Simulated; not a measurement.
**V_O (site 1) in K2MoO4 (C2/m), charge +2**

One charge state (+2) of a vacancy in K2MoO4 (C2/m), run in a cell of 56 host atoms with 1 O taken out.

Method: plane-wave PAW DFT, PBEsol; relaxation and single points of a defect supercell at fixed charge in a uniform background.

## (1) The starting structure

The cell holds 55 atoms: 16 K, 8 Mo and 31 O. Cell: a = 9.638 Å, b = 11.282 Å, c = 13.703 Å, α = 44.1°, β = 91.4°, γ = 81.4°. It derives from K2MoO4 (space group C2/m). Nearest the centre at fractional (0.347, 0.728, 0.414): Mo23 at 1.77 Å, K9 at 2.75 Å, K1 at 2.76 Å, O54 at 2.87 Å, K5 at 2.87 Å, O35 at 2.89 Å, O42 at 2.90 Å, K14 at 2.91 Å. The cell carries charge +2.

Screening for the image-charge correction: ε∞ = (2.71, 2.75, 2.72), ε0 = principal values (5.40, 6.49, 13.84), from a response run on this crystal (DFPT, PBEsol) at that run's own cell.

The cell's shortest repeat is 9.6 Å.

The total moment is held at 2 μB.

## (2) Relaxation, PBEsol

Each atom starts 0.05 Å or so off its site in a random direction. Forces are taken at one point at (¼, ¼, ¼). The cell holds 2 electrons fewer than the neutral one, with a uniform background that keeps it neutral on the whole. The moment is locked at 2 μB to get this spin state; other moments, where tried, are runs of their own.

A first try with fixed occupations did not converge (92 cycles in all, 2.1 min). This run has a Fermi–Dirac width of 0.01 eV.

Contents of qp2_M2.relax_smeared/input.yaml:

```yaml
crystal:
  lattice:
    - [-3.24276049, 6.0559037, 6.76040207]
    - [9.04886798, 0.0, 6.73828767]
    - [12.29162847, 6.0559037, -0.0221144]
  atoms:
    - { symbol: K, position: [0.13761593, 0.62723073, 0.36238407] }
    - { symbol: K, position: [0.13761593, 0.62723073, 0.86238407] }
    - { symbol: K, position: [0.63761593, 0.12723073, 0.36238407] }
    - { symbol: K, position: [0.63761593, 0.12723073, 0.86238407] }
    - { symbol: K, position: [0.36238407, 0.87276927, 0.13761593] }
    - { symbol: K, position: [0.36238407, 0.87276927, 0.63761593] }
    - { symbol: K, position: [0.86238407, 0.37276927, 0.13761593] }
    - { symbol: K, position: [0.86238407, 0.37276927, 0.63761593] }
    - { symbol: K, position: [0.20372179, 0.04731594, 0.29627821] }
    - { symbol: K, position: [0.20372179, 0.04731594, 0.79627821] }
    - { symbol: K, position: [0.70372179, 0.54731594, 0.29627821] }
    - { symbol: K, position: [0.70372179, 0.54731594, 0.79627821] }
    - { symbol: K, position: [0.29627821, 0.45268406, 0.20372179] }
    - { symbol: K, position: [0.29627821, 0.45268406, 0.70372179] }
    - { symbol: K, position: [0.79627821, 0.95268406, 0.20372179] }
    - { symbol: K, position: [0.79627821, 0.95268406, 0.70372179] }
    - { symbol: Mo, position: [0.47504714, 0.29941831, 0.02495286] }
    - { symbol: Mo, position: [0.47504714, 0.29941831, 0.52495286] }
    - { symbol: Mo, position: [0.97504714, 0.79941831, 0.02495286] }
    - { symbol: Mo, position: [0.97504714, 0.79941831, 0.52495286] }
    - { symbol: Mo, position: [0.02495286, 0.20058169, 0.47504714] }
    - { symbol: Mo, position: [0.02495286, 0.20058169, 0.97504714] }
    - { symbol: Mo, position: [0.52495286, 0.70058169, 0.47504714] }
    - { symbol: Mo, position: [0.52495286, 0.70058169, 0.97504714] }
    - { symbol: O, position: [0.41436176, 0.51096924, 0.34694589] }
    - { symbol: O, position: [0.41436176, 0.51096924, 0.84694589] }
    - { symbol: O, position: [0.91436176, 0.01096924, 0.34694589] }
    - { symbol: O, position: [0.91436176, 0.01096924, 0.84694589] }
    - { symbol: O, position: [0.34694589, 0.72772311, 0.91436176] }
    - { symbol: O, position: [0.84694589, 0.22772311, 0.41436176] }
    - { symbol: O, position: [0.84694589, 0.22772311, 0.91436176] }
    - { symbol: O, position: [0.08563824, 0.98903076, 0.15305411] }
    - { symbol: O, position: [0.08563824, 0.98903076, 0.65305411] }
    - { symbol: O, position: [0.58563824, 0.48903076, 0.15305411] }
    - { symbol: O, position: [0.58563824, 0.48903076, 0.65305411] }
    - { symbol: O, position: [0.15305411, 0.77227689, 0.08563824] }
    - { symbol: O, position: [0.15305411, 0.77227689, 0.58563824] }
    - { symbol: O, position: [0.65305411, 0.27227689, 0.08563824] }
    - { symbol: O, position: [0.65305411, 0.27227689, 0.58563824] }
    - { symbol: O, position: [0.13656592, 0.22467252, 0.36343408] }
    - { symbol: O, position: [0.13656592, 0.22467252, 0.86343408] }
    - { symbol: O, position: [0.63656592, 0.72467252, 0.36343408] }
    - { symbol: O, position: [0.63656592, 0.72467252, 0.86343408] }
    - { symbol: O, position: [0.36343408, 0.27532748, 0.13656592] }
    - { symbol: O, position: [0.36343408, 0.27532748, 0.63656592] }
    - { symbol: O, position: [0.86343408, 0.77532748, 0.13656592] }
    - { symbol: O, position: [0.86343408, 0.77532748, 0.63656592] }
    - { symbol: O, position: [0.47534799, 0.14239928, 0.02465201] }
    - { symbol: O, position: [0.47534799, 0.14239928, 0.52465201] }
    - { symbol: O, position: [0.97534799, 0.64239928, 0.02465201] }
    - { symbol: O, position: [0.97534799, 0.64239928, 0.52465201] }
    - { symbol: O, position: [0.02465201, 0.35760072, 0.47534799] }
    - { symbol: O, position: [0.02465201, 0.35760072, 0.97534799] }
    - { symbol: O, position: [0.52465201, 0.85760072, 0.47534799] }
    - { symbol: O, position: [0.52465201, 0.85760072, 0.97534799] }
  host:
    repeats: [1, 1, 1]
    atoms:
      - { symbol: K, position: [0.13761593, 0.62723073, 0.36238407] }
      - { symbol: K, position: [0.13761593, 0.62723073, 0.86238407] }
      # ... 54 more atoms of the perfect host
total_charge: 2
basis:
  ecutwfc: 420
  xc_grid: 2
hamiltonian:
  xc: pbesol
kpoints:
  mp_grid: { grid: [1, 1, 1], shift: [0.25, 0.25, 0.25] }
magnetization:
  spin_polarized: true
  initial_magnetization: 2
  spin_locking: { lock_magnetization: hard }
scf:
  occupations: { method: fermi_dirac, width: 0.01 }
  max_iter: 60
output:
  forces: true
  charged_corrections:
    epsilon: [2.71, 2.75, 2.72]
    static_epsilon: [[6.43, 0.0, -0.24], [0.0, 13.84, 0.0], [-0.24, 0.0, 5.46]]
    defect_position: [0.346946, 0.727723, 0.414362]
relax:
  f_tol: 0.02
  max_steps: 80
  random_displacement: { amplitude: 0.05, seed: 5928 }
checkpoint:
  write: "../qp2_M2.relax_smeared.run"
  compress: false
  write_wavefunctions: true
  write_every: 100000
```

The run is started by

```sh
dft run input.yaml --threads 4 --pin off --max-ram 7536MiB --backend cpu --events-out ev --progress --plain --runs-dir out
```

Numbers of over 12 decimals in the logs are rounded to 6 here.

Output:

```text
[... repeated set-up lines and file paths are left out, and long positions are rounded to six places ...]
Engine: dft, aarch64-unknown-linux-gnu
Pseudopotentials: kind: paw
Pseudopotential: K, paw, valence charge 9, recommended cutoff 420 eV (normal), K.paw
Pseudopotential: Mo, paw, valence charge 14, recommended cutoff 420 eV (normal), Mo.paw
Pseudopotential: O, paw, valence charge 6, recommended cutoff 420 eV (normal), O.paw
Functional definition: PBEsol
  exchange = pbesol_x
  correlation = pbesol_c
Crystal: 55 atoms, lattice volume = 1005.578 Å³
Basis set: ecut = 420 eV, 19613 PW (Γ), exchange–correlation on 144×160×192 points (8 copies of the dense FFT grid, shifted against one another)
Bands: 276, of which v1, the nominal top of the filled ones, is band 220 counted from 1 (219 counted from 0)
Symmetry: 1 space group operations
k-points: 1
Non-local potential: K, projectors of the file, l = 0: 3, l = 1: 2, l = 2: 2
Non-local potential: Mo, projectors of the file, l = 0: 3, l = 1: 2, l = 2: 2, l = 3: 1
Non-local potential: O, projectors of the file, l = 0: 2, l = 1: 2, l = 2: 1
PAW form: soft (Blöchl's): semilocal exchange-correlation on the pseudo side does not see the compensation charge
PAW frozen core: K, regenerated for the run's functional, and the local potential with it (the file was generated under x = pbe(κ = 0.804, μ = 0.219515), c = pbe(β = 0.066725))
PAW frozen core: Mo, regenerated for the run's functional, and the local potential with it (the file was generated under x = pbe(κ = 0.804, μ = 0.219515), c = pbe(β = 0.066725))
PAW frozen core: O, regenerated for the run's functional, and the local potential with it (the file was generated under x = pbe(κ = 0.804, μ = 0.219515), c = pbe(β = 0.066725))
PAW one-centre angular grid: K, 110 points (default); XC on 64 Gauss nodes
PAW one-centre angular grid: Mo, 590 points (default); XC on 64 Gauss nodes
PAW one-centre angular grid: O, 110 points (default); XC on 64 Gauss nodes
Initial density: superposition of atomic densities (chi_scale 0.1, normalization cell, long waves kept (reshape's long-wave potential 0.25 eV rms))
Starting moments: Σ|m| = 2 μB on 55 of 55 sites
Initial wavefunctions: pseudopotential atomic-orbital guess
Functional: x = pbesol(κ = 0.804, μ = 0.123457), c = pbesol(β = 0.046)
SCF iter   1: F=—  HF=-80841.816469 eV  |F-HF|=—  |Δ(HF+E_count)|=         —  Δρ=4.15e-2 (↑4.15e-2 ↓4.15e-2)  dr2=1.55e2  dr2_m=1.07e-1  M=2.000 μB ∫|m|=2.017 μB  β_m=0.30  ethr=3.10e-3  ⟨swp⟩=6.0  Hψ=2128  notcnv=0  defer=86
preconditioner: auto → Resta (q_TF=auto, 2.377 Å⁻¹)  ε∞=3.7  [insulator: Δε(μ)=0.061 eV  Ē_g=13.230 eV  σ=0.010 eV  W_gap=0.91  n_scr=232 (ndim 8)  ℏωp=21.7 eV  f_vac=0.001  D(μ)=8.77/eV (n_scr^D=32)  ε∞_Penn≈3.7]
spin=Collinear: Resta preconditioning applied to the charge; magnetization (m = ρ↑ − ρ↓) channel mixes plain (no charge-response kernel on spin).
SCF iter   2: F=—  HF=-80850.356101 eV  |F-HF|=—  |Δ(HF+E_count)|=    8.54e0  Δρ=2.36e-2 (↑2.33e-2 ↓2.36e-2)  dr2=4.35e1  dr2_m=7.25e-2  M=2.000 μB ∫|m|=2.049 μB  β_m=0.46  ethr=3.10e-3  ⟨swp⟩=3.0  Hψ=1075  notcnv=0  defer=102
SCF iter   3: F=—  HF=-80862.755830 eV  |F-HF|=—  |Δ(HF+E_count)|=    1.24e1  Δρ=8.79e-3 (↑8.79e-3 ↓8.67e-3)  dr2=5.05e0  dr2_m=3.55e-2  M=2.000 μB ∫|m|=2.134 μB  β_m=0.65  ethr=3.10e-3  ⟨swp⟩=6.0  Hψ=959  notcnv=0  defer=102
SCF iter   4: F=—  HF=-80865.446252 eV  |F-HF|=—  |Δ(HF+E_count)|=         —  Δρ=4.18e-3 (↑4.11e-3 ↓4.18e-3)  dr2=6.77e-1  dr2_m=8.82e-3  M=2.000 μB ∫|m|=2.218 μB  β_m=0.65  ethr=1.15e-3  ⟨swp⟩=9.0  Hψ=1268  notcnv=0  defer=103
Mixer restart at iter 4: flushing history
SCF iter   5: F=—  HF=-80865.709093 eV  |F-HF|=—  |Δ(HF+E_count)|=   2.63e-1  Δρ=1.65e-3 (↑1.65e-3 ↓1.56e-3)  dr2=1.24e-1  dr2_m=1.80e-3  M=2.000 μB ∫|m|=2.250 μB  β_m=0.72  ethr=1.54e-4  ⟨swp⟩=6.0  Hψ=1394  notcnv=0  defer=103
SCF iter   6: F=—  HF=-80865.745026 eV  |F-HF|=—  |Δ(HF+E_count)|=         —  Δρ=9.24e-4 (↑8.94e-4 ↓9.24e-4)  dr2=3.61e-2  dr2_m=1.25e-3  M=2.000 μB ∫|m|=2.302 μB  β_m=0.72  ethr=2.81e-5  ⟨swp⟩=4.5  Hψ=911  notcnv=0  defer=105
SCF iter   7: F=—  HF=-80865.767496 eV  |F-HF|=—  |Δ(HF+E_count)|=   2.25e-2  Δρ=3.20e-4 (↑3.13e-4 ↓3.20e-4)  dr2=6.10e-3  dr2_m=1.57e-4  M=2.000 μB ∫|m|=2.315 μB  β_m=0.86  ethr=8.21e-6  ⟨swp⟩=3.5  Hψ=791  notcnv=0  defer=103
SCF iter   8: F=—  HF=-80865.774883 eV  |F-HF|=—  |Δ(HF+E_count)|=   7.39e-3  Δρ=1.38e-4 (↑1.21e-4 ↓1.38e-4)  dr2=5.39e-4  dr2_m=1.04e-5  M=2.000 μB ∫|m|=2.325 μB  β_m=0.80  ethr=1.39e-6  ⟨swp⟩=2.0  Hψ=917  notcnv=0  defer=102
SCF iter   9: F=—  HF=-80865.775199 eV  |F-HF|=—  |Δ(HF+E_count)|=   3.16e-4  Δρ=4.75e-5 (↑4.75e-5 ↓4.49e-5)  dr2=6.90e-5  dr2_m=4.11e-6  M=2.000 μB ∫|m|=2.325 μB  β_m=0.86  ethr=1.22e-7  ⟨swp⟩=2.0  Hψ=900  notcnv=0  defer=102
SCF iter  10: F=—  HF=-80865.775273 eV  |F-HF|=—  |Δ(HF+E_count)|=   7.40e-5  Δρ=1.89e-5 (↑1.60e-5 ↓1.89e-5)  dr2=1.17e-5  dr2_m=5.70e-7  M=2.000 μB ∫|m|=2.325 μB  β_m=0.83  ethr=1.57e-8  ⟨swp⟩=2.0  Hψ=894  notcnv=0  defer=102
SCF iter  11: F=—  HF=-80865.775282 eV  |F-HF|=—  |Δ(HF+E_count)|=   9.03e-6  Δρ=7.79e-6 (↑6.11e-6 ↓7.79e-6)  dr2=1.56e-6  dr2_m=1.34e-7  M=2.000 μB ∫|m|=2.325 μB  β_m=0.91  ethr=2.65e-9  ⟨swp⟩=2.0  Hψ=959  notcnv=0  defer=102
SCF iter  12: F=—  HF=-80865.775284 eV  |F-HF|=—  |Δ(HF+E_count)|=   1.58e-6  Δρ=1.34e-5 (↑4.61e-6 ↓1.34e-5)  dr2=3.73e-6  dr2_m=2.93e-7  M=2.000 μB ∫|m|=2.325 μB  β_m=0.90  ethr=3.55e-10  ⟨swp⟩=1.0  Hψ=1451  notcnv=0
SCF iter  13: F=—  HF=-80865.775284 eV  |F-HF|=—  |Δ(HF+E_count)|=   6.00e-8  Δρ=1.64e-5 (↑2.26e-6 ↓1.64e-5)  dr2=4.48e-6  dr2_m=5.56e-7  M=2.000 μB ∫|m|=2.325 μB  β_m=0.80  ethr=3.55e-10  ⟨swp⟩=2.0  Hψ=995  notcnv=0
SCF iter  14: F=-80865.775283 eV  HF=-80865.775284 eV  |F-HF|=1.75e-7  |Δ(HF+E_count)|=   1.14e-7  Δρ=3.74e-6 (↑4.65e-7 ↓3.74e-6)  dr2=2.25e-7  dr2_m=3.20e-8  M=2.000 μB ∫|m|=2.325 μB  ethr=3.55e-10  ⟨swp⟩=2.0  Hψ=971  notcnv=0
SCF 1 converged in 14 iterations: F = -80865.775283 eV  dr2 = 2.25e-7
  greatest PAW one-centre occupation: 0.999 electrons in one spin orbital (limit 2), on the Mo atom at site 22 (counted from 0), in its partial waves of l = 0
relax step   1: F+E_penalty+E_count = -80865.77528335 eV  Δ(F+E_penalty+E_count) = +0.000e0 eV  max|allowed force component| = 4.494e0 eV/Å  Δτ_max = 0.0000 Å  (14 SCF iters, dr2 threshold 1.00e-5 eV, accepted)
[... the SCF cycles and remarks between the steps are left out from here to the last step ...]
[...]
SCF iter   5: F=—  HF=-80867.605449 eV  |F-HF|=—  |Δ(HF+E_count)|=   1.19e-5  Δρ=2.16e-5 (↑1.92e-5 ↓2.16e-5)  dr2=1.84e-5  dr2_m=2.17e-6  M=2.000 μB ∫|m|=2.236 μB  β_m=0.95  ethr=9.99e-9  ⟨swp⟩=2.0  Hψ=888  notcnv=0  defer=99
SCF iter   6: F=—  HF=-80867.605449 eV  |F-HF|=—  |Δ(HF+E_count)|=   1.77e-7  Δρ=1.38e-5 (↑7.31e-6 ↓1.38e-5)  dr2=5.17e-6  dr2_m=5.32e-7  M=2.000 μB ∫|m|=2.236 μB  β_m=0.96  ethr=4.18e-9  ⟨swp⟩=2.0  Hψ=880  notcnv=0  defer=99
SCF iter   7: F=—  HF=-80867.605450 eV  |F-HF|=—  |Δ(HF+E_count)|=   7.51e-7  Δρ=1.13e-5 (↑4.95e-6 ↓1.13e-5)  dr2=3.14e-6  dr2_m=4.45e-7  M=2.000 μB ∫|m|=2.236 μB  β_m=0.98  ethr=1.17e-9  ⟨swp⟩=2.5  Hψ=850  notcnv=0  defer=99
SCF iter   8: F=—  HF=-80867.605450 eV  |F-HF|=—  |Δ(HF+E_count)|=   4.75e-8  Δρ=4.11e-6 (↑2.07e-6 ↓4.11e-6)  dr2=7.23e-7  dr2_m=2.93e-8  M=2.000 μB ∫|m|=2.236 μB  β_m=0.99  ethr=7.14e-10  ⟨swp⟩=2.0  Hψ=773  notcnv=0  defer=99
SCF iter   9: F=—  HF=-80867.605450 eV  |F-HF|=—  |Δ(HF+E_count)|=   4.49e-8  Δρ=2.09e-6 (↑2.09e-6 ↓1.90e-6)  dr2=2.59e-7  dr2_m=6.78e-9  M=2.000 μB ∫|m|=2.236 μB  β_m=1.00  ethr=1.64e-10  ⟨swp⟩=2.0  Hψ=894  notcnv=0  defer=99
SCF iter  10: F=—  HF=-80867.605450 eV  |F-HF|=—  |Δ(HF+E_count)|=   5.30e-9  Δρ=8.21e-7 (↑7.86e-7 ↓8.21e-7)  dr2=7.60e-8  dr2_m=5.06e-10  M=2.000 μB ∫|m|=2.236 μB  β_m=1.00  ethr=5.88e-11  ⟨swp⟩=2.0  Hψ=892  notcnv=0  defer=99
SCF iter  11: F=—  HF=-80867.605450 eV  |F-HF|=—  |Δ(HF+E_count)|=   8.24e-9  Δρ=1.00e-6 (↑2.82e-7 ↓1.00e-6)  dr2=2.33e-8  dr2_m=2.30e-9  M=2.000 μB ∫|m|=2.236 μB  β_m=1.00  ethr=1.73e-11  ⟨swp⟩=2.0  Hψ=845  notcnv=0  defer=99
iter 12 did not close the SCF: its close was put off for a magnetic moment that had not settled (scf_convergence_deferred on its scf_iter line)
SCF iter  12: F=-80867.605450 eV  HF=-80867.605450 eV  |F-HF|=2.53e-8  |Δ(HF+E_count)|=   5.49e-9  Δρ=1.20e-6 (↑5.29e-7 ↓1.20e-6)  dr2=3.12e-8  dr2_m=1.96e-9  M=2.000 μB ∫|m|=2.236 μB  β_m=1.00  ethr=5.29e-12  ⟨swp⟩=1.0  Hψ=1449  notcnv=0
iter 13 did not close the SCF: its close was put off for a magnetic moment that had not settled (scf_convergence_deferred on its scf_iter line)
SCF iter  13: F=-80867.605450 eV  HF=-80867.605450 eV  |F-HF|=1.21e-8  |Δ(HF+E_count)|=   1.63e-9  Δρ=8.96e-7 (↑2.55e-7 ↓8.96e-7)  dr2=1.47e-8  dr2_m=1.52e-9  M=2.000 μB ∫|m|=2.236 μB  β_m=0.96  ethr=5.29e-12  ⟨swp⟩=1.0  Hψ=1435  notcnv=0
SCF iter  14: F=-80867.605450 eV  HF=-80867.605450 eV  |F-HF|=4.39e-9  |Δ(HF+E_count)|=  6.26e-10  Δρ=5.85e-7 (↑1.05e-7 ↓5.85e-7)  dr2=5.58e-9  dr2_m=7.73e-10  M=2.000 μB ∫|m|=2.236 μB  ethr=3.35e-12  ⟨swp⟩=1.0  Hψ=1113  notcnv=0
SCF 23 converged in 14 iterations: F = -80867.605450 eV  dr2 = 5.58e-9
relax step  23: F+E_penalty+E_count = -80867.60544960 eV  Δ(F+E_penalty+E_count) = -1.826e-4 eV  max|allowed force component| = 1.870e-2 eV/Å  Δτ_max = 0.0229 Å  (14 SCF iters, accepted)
NSCF: frozen V_eff on 1 k-points
the band table was solved once a step of the walk had ended and its energy, with any forces and stress, was formed, with the checks that follow a solve (2119 applications of the Hamiltonian). They found nothing against the state; [...]
SCF converged after 14 iterations
Stability checked in part: among states of this total moment the steps that led to this state did not find it unstable. No probe was made; neither looks for a lower state of another moment (fixed_total_moment; see scf.lower_state_search)
Magnetization: 2.0000 μB (221.0000 up, 219.0000 down)
Absolute magnetization: 2.2386 μB (∫|ρ↑−ρ↓|, with the PAW one-centre terms)
Spin contamination: 0.0041 ħ² per cell (⟨S²⟩ above its minimum at these occupations)
Per-site moments (μB) at R_I (Å): [(2.2303320837164554e-5, 1.082936), (-5.086793177725852e-5, 1.090423), (-0.000140607, 1.136112), [... 52 left out ...]
Free energy (F): -80867.605450 eV
Harris-Foulkes:  -80867.605450 eV  (|F-HF|=4.39e-9)
Internal energy: -80867.592821 eV  (E = F + TS)
E sigma→0 (E₀):  -80867.599135 eV
Entropy (-TS):   -0.012629 eV (-0.230 meV/atom)
Fermi energy:    4.840690 (↑ 6.788161, ↓ 3.354691) eV
--- Per-component energies (eV) ---
  E_band       = -4269.001244
  E_kinetic    = 12945.552501
  E_local      = -36839.341971  (includes V_loc(G=0)·N_el)
  E_nonlocal   = 2853.974534
  E_hartree    = 13394.208935
  E_xc         = -5822.104174
  E_vxc        = -7300.995225  (∫ρ·V_xc dr)
  E_paw        = -42044.004713  (= ΣΔE_a)
  E_vpaw       = -2716.684836  (= ΣTr[D̂ρ^β])
  E_aug_tail   = 0.075777  (compensation charges beyond the density's cutoff)
  E_ewald      = -25360.448192
  E_core_change = 4.494482  (= ΣΔE_core)
  E_smearing   = -0.012629  (= −TS)
  E_closure    = 0.000000  (closes the sum)
  E_deformation_potential = 25.945089  (in the stress; not in F)
  Σ components = -80867.605450   (vs F -80867.605450, Δ=0.00e0)
--- Forces (eV/Å), atoms counted from 1 ---
  atom   1  K     -0.00015941     0.00101529    -0.00121605
  atom   2  K      0.00421863     0.00066491     0.00039523
  [... 2 atoms left out ...]
  atom   5  K      0.00038359    -0.00251928     0.00036755
  [... 3 atoms left out ...]
  atom   9  K     -0.00052765     0.00233946     0.00079692
  [... 4 atoms left out ...]
  atom  14  K     -0.00327994     0.00096256     0.00010935
  [... 8 atoms left out ...]
  atom  23  Mo    -0.01398825     0.00951780    -0.01162536
  [... 1 atom left out ...]
  atom  25  O      0.00375503    -0.00121785     0.00742431
  [... 6 atoms left out ...]
  atom  32  O      0.00232036     0.00001783    -0.00237138
  [... 2 atoms left out ...]
  atom  35  O      0.00146570    -0.00704526     0.00815783
  [... 6 atoms left out ...]
  atom  42  O      0.00686532    -0.00198002     0.00034947
  [... 11 atoms left out ...]
  atom  54  O      0.00652580    -0.00029296     0.00448115
  [... 1 atom left out ...]
  max |Σ_I F_I| component: 4.06e-5 eV/Å
--- Charged-cell corrections in eV (Makov–Payne, q = +2.000 e, ε = [[6.430, 0.000, -0.240], [0.000, 13.840, 0.000], [-0.240, 0.000, 5.460]]) ---
  F (periodic)     = -80867.605450  (uncorrected; the corrections below are reported, never added to it)
  E_corr1          = +1.001471  (monopole, q²α_M/2ε̄L, of the cell on which ε is isotropic)
  F Makov-Payne    = -80866.603978  (F + E_corr1; no measured alignment; for a localised charge, not one spread in a band: unchecked)
  no potential alignment in this run, which stands beside a crystal: run the host's input off dft write-host-input, and read the two finished runs by dft place-levels (neither reads a slab, a wire or a sheet, whose cell leaves a vacuum)
--- Band table (eV) ---
  k-point 0 ↑: bands = ["-57.0258", "-56.7596", "-56.7580", "-56.6802", [... 268 left out ...] "11.7937", "11.8272", "11.8984", "11.9681"]
  k-point 0 ↓: bands = ["-57.0002", "-56.7730", "-56.7719", "-56.6879", [... 268 left out ...] "11.8140", "11.8563", "11.9141", "11.9849"]
--- Relaxed structure (23 steps of the walk, 22 accepted, 0 SCFs on fresh bases) ---
  F+E_penalty+E_count = -80867.60544960 eV   max|allowed force component| = 1.870e-2 eV/Å
  atoms:
    - { symbol: K, position: [0.108640, 0.634158, 0.349811] }
    - { symbol: K, position: [0.131959, 0.631292, 0.857353] }
    [... 2 atoms left out ...]
    - { symbol: K, position: [0.357134, 0.891153, 0.111662] }
    [... 3 atoms left out ...]
    - { symbol: K, position: [0.211589, 0.043553, 0.297294] }
    [... 4 atoms left out ...]
    - { symbol: K, position: [0.298693, 0.435914, 0.726403] }
    [... 8 atoms left out ...]
    - { symbol: Mo, position: [0.531305, 0.680717, 0.468018] }
    [... 1 atom left out ...]
    - { symbol: O, position: [0.403443, 0.587253, 0.424152] }
    [... 6 atoms left out ...]
    - { symbol: O, position: [0.095003, 0.979503, 0.159639] }
    [... 2 atoms left out ...]
    - { symbol: O, position: [0.574428, 0.469942, 0.652395] }
    [... 6 atoms left out ...]
    - { symbol: O, position: [0.651896, 0.720150, 0.358556] }
    [... 11 atoms left out ...]
    - { symbol: O, position: [0.502429, 0.838810, 0.469217] }
    [... 1 atom left out ...]
```

It took 20 min on 4 threads of Arm Neoverse V2, shared host; peak memory 3.2 GiB; 77 min of CPU time.

(Part 1 of 2 ends here.)

[Logs are printed without paths, hosts, clocks, repeated set-up lines and the standing remarks that a program may print on its own settings, such as how far it seeks lower states.]

[Hosts, paths, dates, database ids (printed as entryN), source tags and the programs' standing remarks are cut or masked in the printed files.]

[A defect's name tells the site on which it was built; relaxed atoms can leave that site.]

[For some hosts the program warned that the k-mesh of the response run may be too coarse for force constants and the static dielectric constant; such warnings are not shown here.]
